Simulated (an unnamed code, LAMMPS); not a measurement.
## Relaxing amorphous 64SiO2-25Y2O3-11Al2O3 (mol %) (164 atoms)

Wanted: the relaxed structure of amorphous 64SiO2-25Y2O3-11Al2O3 (mol %) (164 atoms) and its electronic structure.

Program: the unnamed code. Level of theory: Kohn-Sham DFT, RPBE, PAW (set soft_2), plane waves. Results are calculated unless marked as measured.

## Step 1: The structure

The cell holds 164 atoms: 28 Si, 22 Y, 10 Al and 104 O. Its edges and angles: a = 13.202 Å, b = 13.202 Å, c = 13.202 Å, α = 90.0°, β = 90.0°, γ = 90.0°. 164 atoms (28 Si, 22 Er, 10 Al, 104 O) placed at random at 4.5 g/cm³, melted at 5000 K for 10 ps at fixed volume with the Morse and Coulomb pair potential with partial charges (Pedone, Malavasi, Menziani, Cormack and Segre, J. Phys. Chem. B 110, 11780 (2006)). Quenched from 5000 K to 300 K at 10 K/ps and fixed volume, held 10 ps at zero pressure, then minimised at fixed cell. Then Er was replaced by Y and the cell scaled by 1.01 (the potential has no terms for the new elements, so the cell is a start for a DFT relaxation).

Limits known from the start: The quench rate of 10 K/ps is many orders above laboratory rates, so the cell is likely richer in defects and strain than a real sample. The starting topology of bonds comes from the classical model. Only the Γ point is sampled, in a cell whose shortest periodic width is 13 Å.

## Step 2: The classical run that made the cell

A classical potential supplies the starting structure, since it reaches far longer times than DFT.

This step: classical MD, Morse and Coulomb pair potential with partial charges (Pedone, Malavasi, Menziani, Cormack and Segre, J. Phys. Chem. B 110, 11780 (2006)) (LAMMPS 22 Jul 2025 - Update 4).

The input, in.lmp:

```
# melt-quench of Si28Er22Al10O104
units metal
atom_style charge
boundary p p p
region box block 0 13.3129 0 13.3129 0 13.3129
create_box 4 box
mass 1 28.0850   # Si
mass 2 167.2590   # Er
mass 3 26.9815   # Al
mass 4 15.9990   # O
create_atoms 1 random 28 422297 NULL overlap 1.5 maxtry 2000
create_atoms 2 random 22 422304 NULL overlap 1.5 maxtry 2000
create_atoms 3 random 10 422311 NULL overlap 1.5 maxtry 2000
create_atoms 4 random 104 422318 NULL overlap 1.5 maxtry 2000
pair_style hybrid/overlay pedone 5.5 coul/long 8.0
pair_coeff * * coul/long
pair_coeff 1 4 pedone 0.340554 2.006700 2.100000 1   # Si-O
pair_coeff 2 4 pedone 0.040448 2.294078 2.837722 3   # Er-O
pair_coeff 3 4 pedone 0.361581 1.900442 2.164818 0.9   # Al-O
pair_coeff 4 4 pedone 0.042395 1.379316 3.618701 22   # O-O
set type 1 charge 2.4
set type 2 charge 1.8
set type 3 charge 1.8
set type 4 charge -1.2
kspace_style pppm 1.0e-4
neigh_modify delay 0 every 1 check yes
thermo_style custom step time temp pe press density
thermo_modify norm yes
timestep 0.002
thermo 100
min_style cg
minimize 1e-4 1e-4 200 2000
reset_timestep 0
velocity all create 5000 422298 mom yes dist gaussian
# [... 14 lines left out ...]
thermo 1666
fix md all npt temp 300 300 0.2 iso 0 0 2
run 5000 post no
unfix md
thermo 100
min_style cg
minimize 0 1e-3 2000 20000
write_dump all custom glass.dump id type xs ys zs modify sort id
```

Run with:

```bash
> lmp -in in.lmp -log none -nocite
```

Numbers of over 12 decimals in the logs are rounded to 6 here.

What it wrote:

```text
LAMMPS (22 Jul 2025 - Update 4)
Created orthogonal box = (0 0 0) to (13.3129 13.3129 13.3129)
Created 28 atoms
Created 22 atoms
Created 10 atoms
Created 104 atoms
PPPM initialization ...
  G vector (1/distance) = 0.38455075
  grid = 15 15 15
  estimated relative force accuracy = 5.1709142e-05
   Step          Time           Temp          PotEng         Press         Density
         0   0              0             -3.7964293      609466.98      4.5039826
       100   0.2            0             -14.579017     -18439.179      4.5039826
Minimization stats:
  Stopping criterion = energy tolerance
  Energy initial, next-to-last, final =
     -3.79642929560186  -14.5775686236458  -14.5790173323211
  Force two-norm initial, final = 370.08972 3.5587607
  Iterations, force evaluations = 100 131
   Step          Time           Temp          PotEng         Press         Density
[... 12 lines left out ...]
[... 1 line left out ...]
   Step          Time           Temp          PotEng         Press         Density
[... 12 lines left out ...]
   Step          Time           Temp          PotEng         Press         Density
[... 3 lines left out ...]
    244902   489.804        280.68781     -14.736243     -10374.277      4.7131486
    246000   492            321.0441      -14.737333     -5244.6052      4.7585918
   Step          Time           Temp          PotEng         Press         Density
    246000   492            321.0441      -14.737336     -5246.28        4.7585918
    246014   492.028        321.0441      -14.775011     -1726.8723      4.7585918
Minimization stats:
  Stopping criterion = linesearch alpha is zero
  Energy initial, next-to-last, final =
     -14.7373357757508  -14.7750108917374  -14.7750108917374
  Force two-norm initial, final = 16.550718 0.76184093
  Iterations, force evaluations = 14 61
```

## Step 3: Single point at the start

A single point comes first, to see the forces before anything moves.

The input, input.yaml:

```yaml
crystal:
  lattice:
    - [13.20181, 0.0, 0.0]
    - [0.0, 13.20181, 0.0]
    - [0.0, 0.0, 13.20181]
  atoms:
    - { symbol: Si, position: [0.92464, 0.65927, 0.61618] }
    - { symbol: Si, position: [0.9873, 0.09729, 0.51946] }
    - { symbol: Si, position: [0.60416, 0.31958, 0.32244] }
    - { symbol: Si, position: [0.28724, 0.60462, 0.66442] }
    - { symbol: Si, position: [0.48493, 0.01968, 0.24647] }
    - { symbol: Si, position: [0.48172, 0.8072, 0.15232] }
    - { symbol: Si, position: [0.72525, 0.19061, 0.97458] }
    - { symbol: Si, position: [0.77383, 0.3113, 0.63893] }
    - { symbol: Si, position: [0.03684, 0.50389, 0.33061] }
    - { symbol: Si, position: [0.527, 0.812, 0.50247] }
    - { symbol: Si, position: [0.57662, 0.49329, 0.08679] }
    - { symbol: Si, position: [0.52854, 0.16669, 0.87097] }
    - { symbol: Si, position: [0.54361, 0.23335, 0.63486] }
    - { symbol: Si, position: [0.85443, 0.70628, 0.03133] }
    - { symbol: Si, position: [0.36757, 0.44895, 0.00487] }
    - { symbol: Si, position: [0.79942, 0.98019, 0.45207] }
    - { symbol: Si, position: [0.68745, 0.48828, 0.77379] }
    - { symbol: Si, position: [0.01768, 0.39958, 0.99091] }
    - { symbol: Si, position: [0.29089, 0.75596, 0.47039] }
    - { symbol: Si, position: [0.62875, 0.72751, 0.71982] }
    - { symbol: Si, position: [0.27882, 0.71976, 0.86783] }
    - { symbol: Si, position: [0.21684, 0.26298, 0.69487] }
    - { symbol: Si, position: [0.3018, 0.03719, 0.65405] }
    - { symbol: Si, position: [0.78214, 0.41931, 0.98879] }
    - { symbol: Si, position: [0.71828, 0.06589, 0.18081] }
    - { symbol: Si, position: [0.49602, 0.51548, 0.31874] }
    - { symbol: Si, position: [0.31431, 0.65488, 0.09822] }
    - { symbol: Si, position: [0.04982, 0.20751, 0.83611] }
    - { symbol: "Y", position: [0.68434, 0.65333, 0.46686] }
    - { symbol: "Y", position: [0.16006, 0.9556, 0.86836] }
    - { symbol: "Y", position: [0.2695, 0.19956, 0.95118] }
    - { symbol: "Y", position: [0.35872, 0.38461, 0.49973] }
    [... 126 atom lines left out ...]
    - { symbol: O, position: [0.26506, 0.08465, 0.33333] }
    - { symbol: O, position: [0.37635, 0.5297, 0.30974] }
    - { symbol: O, position: [0.04401, 0.40973, 0.41338] }
    - { symbol: O, position: [0.93934, 0.10571, 0.05383] }
    - { symbol: O, position: [0.6217, 0.22619, 0.92147] }
    - { symbol: O, position: [0.7119, 0.38335, 0.31777] }
kpoints:
  mp_grid: { grid: [1, 1, 1] }
hamiltonian:
  xc: rpbe
scf:
  occupations: { method: gaussian, width: 0.05 }
output:
  forces: true
  stress: true
  populations: true
  dos:
    method: { smearing: { sigma: 0.08 } }
    de: 0.1
    projected: { site_lists: { Al: [Al], O: [O], Si: [Si], "Y": ["Y"] } }
  eigenvalues: true
```

Run with:

```bash
> dft run input.yaml --threads 4 --pin off --max-ram 8192MiB --backend cpu --events-out ev --progress --plain --runs-dir out
```

What it wrote:

```text
Engine: dft, aarch64-unknown-linux-gnu
Pseudopotentials: kind: paw
Pseudopotential: Si, paw, valence charge 4, recommended cutoff 420 eV (normal), Si.paw
Pseudopotential: Y, paw, valence charge 11, recommended cutoff 420 eV (normal), Y.paw
Pseudopotential: Al, paw, valence charge 3, recommended cutoff 420 eV (normal), Al.paw
Pseudopotential: O, paw, valence charge 6, recommended cutoff 420 eV (normal), O.paw
Functional definition: RPBE
  parameter kappa = 0.804
  parameter beta = 0.066725
  exchange = rpbe_x(kappa = kappa, mu = beta*pi^2/3)
  correlation = pbe_c(beta = beta)
Crystal: 164 atoms, lattice volume = 2300.914 Å³
Basis set: ecut = 420 eV, 45025 PW (Γ), exchange–correlation on 180×180×180 points (8 copies of the dense FFT grid, shifted against one another)
Bands: 668, of which v1, the nominal top of the filled ones, is band 504 counted from 1 (503 counted from 0)
Symmetry: 1 space group operations
Space group: P1 (ITA 1), of the structure as read, at distance tolerance 1.3e-4 Å
k-points: 1
Non-local potential: Si, projectors of the file, l = 0: 2, l = 1: 2, l = 2: 2
Non-local potential: Y, projectors of the file, l = 0: 3, l = 1: 2, l = 2: 2, l = 3: 1
Non-local potential: Al, projectors of the file, l = 0: 2, l = 1: 2, l = 2: 1
Non-local potential: O, projectors of the file, l = 0: 2, l = 1: 2, l = 2: 1
PAW form: soft (Blöchl's): semilocal exchange-correlation on the pseudo side does not see the compensation charge
PAW frozen core: Si, regenerated for the run's functional, and the local potential with it (the file was generated under x = pbe(κ = 0.804, μ = 0.219515), c = pbe(β = 0.066725))
PAW frozen core: Y, regenerated for the run's functional, and the local potential with it (the file was generated under x = pbe(κ = 0.804, μ = 0.219515), c = pbe(β = 0.066725))
PAW frozen core: Al, regenerated for the run's functional, and the local potential with it (the file was generated under x = pbe(κ = 0.804, μ = 0.219515), c = pbe(β = 0.066725))
PAW frozen core: O, regenerated for the run's functional, and the local potential with it (the file was generated under x = pbe(κ = 0.804, μ = 0.219515), c = pbe(β = 0.066725))
PAW one-centre angular grid: Si, 110 points (default); XC on 64 Gauss nodes
PAW one-centre angular grid: Y, 590 points (default); XC on 64 Gauss nodes
PAW one-centre angular grid: Al, 110 points (default); XC on 64 Gauss nodes
PAW one-centre angular grid: O, 110 points (default); XC on 64 Gauss nodes
Initial density: superposition of atomic densities (neutral atoms: chi_scale 0, normalization atom), corrected by the library's trained network
Initial wavefunctions: pseudopotential atomic-orbital guess
Functional: x = rpbe, c = pbe(β = 0.066725)
SCF iter   1: F=—  HF=-167537.592263 eV  |F-HF|=—  |Δ(HF+E_count)|=         —  Δρ=4.73e-3  dr2=6.09e-1  ethr=1.77e-3  ⟨swp⟩=6.0  Hψ=2779  notcnv=0  defer=31
preconditioner: auto → Resta (q_TF=auto, 2.378 Å⁻¹)  ε∞=3.4  [insulator: Δε(μ)=3.664 eV  Ē_g=15.563 eV  σ=0.050 eV  W_gap=1.00  n_scr=484 (ndim 8)  ℏωp=24.0 eV  f_vac=0.108  D(μ)=0.00/eV (n_scr^D=0)  ε∞_Penn≈3.4]
SCF iter   2: F=—  HF=-167537.518380 eV  |F-HF|=—  |Δ(HF+E_count)|=   7.39e-2  Δρ=2.47e-3  dr2=9.46e-2  ethr=6.04e-5  ⟨swp⟩=2.0  Hψ=1090  notcnv=0  defer=151
SCF iter   3: F=—  HF=-167537.521002 eV  |F-HF|=—  |Δ(HF+E_count)|=   2.62e-3  Δρ=1.10e-3  dr2=3.32e-2  ethr=9.39e-6  ⟨swp⟩=2.0  Hψ=824  notcnv=0  defer=151
SCF iter   4: F=—  HF=-167537.525226 eV  |F-HF|=—  |Δ(HF+E_count)|=   4.22e-3  Δρ=4.48e-4  dr2=4.38e-3  ethr=3.29e-6  ⟨swp⟩=2.0  Hψ=832  notcnv=0  defer=151
SCF iter   5: F=—  HF=-167537.525257 eV  |F-HF|=—  |Δ(HF+E_count)|=   3.11e-5  Δρ=1.89e-4  dr2=8.33e-4  ethr=4.35e-7  ⟨swp⟩=2.0  Hψ=832  notcnv=0  defer=151
SCF iter   6: F=—  HF=-167537.525762 eV  |F-HF|=—  |Δ(HF+E_count)|=   5.06e-4  Δρ=8.62e-5  dr2=1.75e-4  ethr=8.26e-8  ⟨swp⟩=2.0  Hψ=832  notcnv=0  defer=151
SCF iter   7: F=—  HF=-167537.525855 eV  |F-HF|=—  |Δ(HF+E_count)|=   9.32e-5  Δρ=2.97e-5  dr2=2.30e-5  ethr=1.74e-8  ⟨swp⟩=2.0  Hψ=924  notcnv=0  defer=151
SCF iter   8: F=—  HF=-167537.526293 eV  |F-HF|=—  |Δ(HF+E_count)|=   4.38e-4  Δρ=1.33e-5  dr2=3.68e-6  ethr=2.28e-9  ⟨swp⟩=2.0  Hψ=1171  notcnv=0  defer=156
SCF iter   9: F=—  HF=-167537.526299 eV  |F-HF|=—  |Δ(HF+E_count)|=   5.90e-6  Δρ=9.22e-6  dr2=1.69e-6  ethr=3.65e-10  ⟨swp⟩=2.0  Hψ=925  notcnv=0  defer=156
SCF iter  10: F=—  HF=-167537.526299 eV  |F-HF|=—  |Δ(HF+E_count)|=   2.56e-7  Δρ=2.49e-6  dr2=1.51e-7  ethr=1.67e-10  ⟨swp⟩=2.0  Hψ=922  notcnv=0  defer=156
SCF iter  11: F=-167537.526300 eV  HF=-167537.526300 eV  |F-HF|=1.09e-8  |Δ(HF+E_count)|=   1.67e-7  Δρ=1.32e-6  dr2=3.80e-8  ethr=9.92e-12  ⟨swp⟩=13.0  Hψ=3393  notcnv=0
SCF 1 converged in 11 iterations: F = -167537.526300 eV  dr2 = 3.80e-8
  greatest PAW one-centre occupation: 0.994 electrons in one spin orbital (limit 2), on the Y atom at site 30 (counted from 0), in its partial waves of l = 0
SCF converged after 11 iterations
Free energy (F): -167537.526300 eV
Harris-Foulkes:  -167537.526300 eV  (|F-HF|=1.09e-8)
Internal energy: -167537.526300 eV  (E = F + TS)
E sigma→0 (E₀):  -167537.526300 eV
Fermi energy:    7.263685 eV
--- Per-component energies (eV) ---
  E_band       = -5006.650691
  E_kinetic    = 26759.243304
  E_local      = -65574.683735  (includes V_loc(G=0)·N_el)
  E_nonlocal   = 6727.118011
  E_hartree    = 24000.384419
  E_xc         = -13603.786140
  E_vxc        = -15939.161802  (∫ρ·V_xc dr)
  E_paw        = -98084.646498  (= ΣΔE_a)
  E_vpaw       = -4980.197320  (= ΣTr[D̂ρ^β])
  E_aug_tail   = 0.260217  (compensation charges beyond the density's cutoff)
  E_ewald      = -47756.815926
  E_core_change = -4.599953  (= ΣΔE_core)
  E_smearing   = -0.000000  (= −TS)
  E_closure    = 0.000000  (closes the sum)
  Σ components = -167537.526300   (vs F -167537.526300, Δ=0.00e0)
--- Forces (eV/Å), atoms counted from 1 ---
  atom   1  Si     0.81653287     0.21560390     0.01795689
  atom   2  Si    -1.16008306    -0.41836508    -0.27531920
  atom   3  Si    -0.09497088     0.78242432    -0.01711728
  atom   4  Si    -0.87125928     0.24418670    -0.02670391
  atom   5  Si     1.16496051     0.40315355    -1.02909059
  atom   6  Si     0.69641605     0.74497566    -1.22539107
  atom   7  Si    -0.51559827    -0.40432312     0.52069994
  atom   8  Si    -0.67022726    -0.52601971     0.37620765
  atom   9  Si     0.79288755     0.29089011     0.44005199
  atom  10  Si     0.28913327    -0.07496853     1.49013405
  atom  11  Si    -1.02966033     0.51699823     0.16627919
  atom  12  Si     0.20640014    -0.32796034     0.03734645
  atom  13  Si     1.17254357    -0.30689572     0.84766221
  atom  14  Si     0.45377375     0.55223469     0.02446749
[...]
atom 163  O     -0.00026549     1.15972932     0.11522800
  atom 164  O      1.00490433     0.31701764     0.02579942
  max |Σ_I F_I| component: 4.22e-5 eV/Å
--- Stress (GPa, compression-positive) ---
        4.488751       0.677137       1.596416
        0.677135       4.440059       0.267767
        1.596416       0.267765       4.164094
  P = ⅓ Tr σ = 4.3643 GPa (43.643 kbar)
--- Band table (eV) ---
  k-point 0: bands = ["-36.4274", "-36.3394", "-36.3185", "-36.2791", [... 652 levels ...], "14.0831", "14.1225", "14.1370", "14.1858", "14.2118", "14.2357", "14.2497", "14.2570", "14.2970", "14.3015", "14.3355", "14.3845"]
--- Löwdin populations: 164 sites ---
  site symbol       q [e]
     0     Si      2.3196
     1     Si      2.2677
     2     Si      2.2950
[...]
163      O      6.8076
  spilling = 0.008747 (of n_electrons = 1008.000000)
```

Wall time 72 s (4 threads of Arm Neoverse V2, shared host); peak memory 3.9 GiB.

Reading the cycles: dr2 is the Hartree energy of the density residual (eV), the measure of convergence; HF is the Harris–Foulkes estimate of the energy, which meets the free energy F at convergence.

The run gave:

| Property | Result |
| --- | --- |
| free energy | -167537.5263 eV |
| free energy per atom | -1021.5703 eV/atom |
| SCF cycles | 11 |
| pressure | 4.364 GPa |
| r.m.s. force component | 0.7382 eV/Å |
| longest force | 3.066 eV/Å |
| Fermi energy | 7.264 eV |
| gap (highest filled to lowest empty level) | 3.518 eV |
| spilling of the projection | 0.008747 |

The r.m.s. force component of 0.74 eV/Å and the pressure of 4.4 GPa set the starting point.

Neighbours are counted within 2.12 Å (O-Si), 3.00 Å (O-Y), 2.23 Å (O-Al).

Length of the force by element and coordination:

```
element  coordination  atoms  mean length of the force (eV/Å)  spread  least   most
     Al           all     10                             1.05   0.651  0.396   2.23
      O           all    104                             1.18   0.550  0.188   3.07
      O             2     41                             1.27   0.685  0.188   3.07
      O             3     54                             1.18   0.393  0.229   2.10
      O             4      9                            0.804   0.500  0.292   1.80
     Si           all     28                             1.26   0.525  0.389   2.60
      Y           all     22                            0.922   0.495  0.218   2.46
      Y             5      7                            0.900   0.321  0.526   1.45
      Y             6     12                             1.07   0.538  0.447   2.46
      Y             7      3                            0.377   0.113  0.218  0.477
```

(Continued in part 2 of 3.)

[Logs are printed without paths, hosts, clocks, repeated set-up lines and the standing remarks that a program may print on its own settings, such as how far it seeks lower states.]

[Hosts, paths, dates, database ids (printed as entryN), source tags and the programs' standing remarks are cut or masked in the printed files.]
